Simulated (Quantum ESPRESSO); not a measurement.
## Fixed-spin-moment curve of MnAu

Aim: the energy of MnAu as a function of the total spin moment of its primitive cell.

Method: PBE; plane waves with GBRV 1.5 PBE potentials, no spin-orbit coupling, in Quantum ESPRESSO 7.5.

Most raw output is cut from this account.

## 1. The starting structure

It takes space group Pm-3m (No. 221, cubic). The conventional cell has a = 3.208 Å, b = 3.208 Å, c = 3.208 Å, α = 90.00°, β = 90.00°, γ = 90.00°. Mn has 8 Au at 2.78 Å nearest. Nearest to Au lie 8 Mn at 2.78 Å. Farther neighbours are not listed.

The cell comes from Materials Project 2023-11-01, a database of computed structures, and need not be the stable phase.

## 2. No moment imposed

Input file pw.in:

```
&CONTROL
  calculation = 'scf'
  prefix = 'pwscf'
  outdir = './tmp'
  pseudo_dir = './pseudo'
  disk_io = 'nowf'
/
&SYSTEM
  ibrav = 0
  celldm(1) = 8
  nat = 2
  ntyp = 2
  ecutwfc = 40
  ecutrho = 280
  nbnd = 22
  occupations = 'smearing'
  smearing = 'fd'
  degauss = 0.00999582
  nspin = 2
  starting_magnetization(1) = 0.2333
  starting_magnetization(2) = 0
/
&ELECTRONS
  conv_thr = 4d-09
  electron_maxstep = 150
  mixing_beta = 0.3
/
ATOMIC_SPECIES
Mn     54.9380 mn_pbe_v1.5.uspp.F.UPF
Au    196.9666 au_pbe_v1.uspp.F.UPF
CELL_PARAMETERS alat
   0.7577230282948    0.0000000000000    0.0000000000000
   0.0000000000000    0.7577230282948    0.0000000000000
   0.0000000000000    0.0000000000000    0.7577230282948
ATOMIC_POSITIONS crystal
Mn      0.5000000000    0.5000000000    0.5000000000
Au      0.0000000000    0.0000000000    0.0000000000
K_POINTS automatic
8 8 8 0 0 0
```

Started as:

```
OMP_NUM_THREADS=1 mpirun -n 2 pw.x -nk 2 -in pw.in > pw.out
```

The job ended after 11 s (2 MPI ranks of Arm Neoverse V2, shared host; peak memory 0.27 GiB; 22 s of CPU time).

Spin moment in the atom's sphere by atom:

```tsv
atom	spin moment in the atom's sphere (μB)
Mn1	3.91
Au2	0.08
```

Numbers from this step:

* smearing term TS: 0.07697 eV
* magnetization: 4.079 μB
* absolute magnetization: 4.235 μB
* final state: ferromagnetic

## 3. Moment fixed at 0 μB

The two spin channels are filled to separate Fermi energies, so that the total moment meets the target. Half of the up one less the down one is the slope dE/dM.

pw.in: that of step 2 with these lines changed.

```diff
@@ -14,3 +14,3 @@
   ecutrho = 280
-  nbnd = 22
+  nbnd = 23
   occupations = 'smearing'
@@ -19,4 +19,5 @@
   nspin = 2
-  starting_magnetization(1) = 0.2333
+  starting_magnetization(1) = 0.0117
   starting_magnetization(2) = 0
+  tot_magnetization = 0
 /
```

Run time: 13 s. Hardware: 2 MPI ranks; peak memory 0.28 GiB.

This step gave:

- magnetization: 0 μB
- absolute magnetization: 0 μB
- half the difference of the two Fermi energies: 0 meV
- largest moment: 0 μB

## 4. Moment fixed at 0.688 μB

pw.in: that of step 3 with these lines changed.

```diff
@@ -19,5 +19,5 @@
   nspin = 2
-  starting_magnetization(1) = 0.0117
+  starting_magnetization(1) = 0.0459
   starting_magnetization(2) = 0
-  tot_magnetization = 0
+  tot_magnetization = 0.688
 /
```

Run time: 16 s. Hardware: 2 MPI ranks; peak memory 0.24 GiB.

Spin moment in the atom's sphere by atom:

```tsv
atom	spin moment in the atom's sphere (μB)
Mn1	0.763
Au2	-0.032
```

This step gave:

| Item | Value |
| --- | --- |
| magnetization | 0.688 μB |
| absolute magnetization | 0.849 μB |
| half the difference of the two Fermi energies | -180.2 meV |

## 5. Moment fixed at 1.377 μB

pw.in: that of step 4 with these lines changed.

```diff
@@ -19,5 +19,5 @@
   nspin = 2
-  starting_magnetization(1) = 0.0459
+  starting_magnetization(1) = 0.0918
   starting_magnetization(2) = 0
-  tot_magnetization = 0.688
+  tot_magnetization = 1.377
 /
```

Wall time 14 s (2 MPI ranks); peak memory 0.2 GiB.

This step gave:

* magnetization: 1.377 μB
* absolute magnetization: 1.673 μB
* half the difference of the two Fermi energies: -359.1 meV
* largest moment: 1.512 μB

## 6. All moments

The runs not shown differ in the target, the start and the number of states alone. The point at 4.08 μB is the free run, entered with slope zero.

Table of energy over the lowest by total spin moment:

```tsv
total spin moment (μB a cell)	energy over the lowest (meV a cell)
0.00	1511
0.69	1449
1.38	1263
2.06	960
2.75	570
3.44	175
4.08	0
4.13	0.924
4.82	241
5.51	1028
```

dE/dM against total spin moment:

```tsv
total spin moment (μB a cell)	dE/dM (meV/μB)
0.00	-0.00840
0.69	-180
1.38	-359
2.06	-514
2.75	-601
3.44	-499
4.08	0
4.13	36.6
4.82	684
5.51	1640
```

Table of largest site moment by total spin moment:

```tsv
total spin moment (μB a cell)	largest site moment (μB)
0.00	3.9e-5
0.69	0.763
1.38	1.51
2.06	2.23
2.75	2.90
3.44	3.49
4.08	3.91
4.13	3.94
4.82	4.26
5.51	4.52
```

## 7. Results

| Quantity | Value |
| --- | --- |
| moment of the free run | 4.08 μB a cell |
| energy at zero total moment | 1511 meV a cell over the lowest |
| ΔE/ΔM² from the lowest point to 4.82 and to 3.44 μB | 440 and 431 meV/μB² |

What this shows: At zero total moment the site moments vanish, so the 1511 meV a cell is the energy of forming them. The points show one minimum alone. The cell holds one seeded atom, so opposed orders, which may lie lower, cannot form in it. Energies are free energies at an electronic temperature of 1580 K, which lowers moments and differences where the moments are itinerant.

[Logs and program files are shortened in this print: banners, set-up blocks, solver, clock and traceback lines can be left out without a mark of their own.]

[Logs are printed without paths, hosts, clocks, repeated set-up lines and the standing remarks that a program may print on its own settings, such as how far it seeks lower states.]

[Hosts, paths, dates, database ids (printed as entryN), source tags and the programs' standing remarks are cut or masked in the printed files.]

[Where a cell is said to come from a database of computed structures, the database is the Materials Project.]
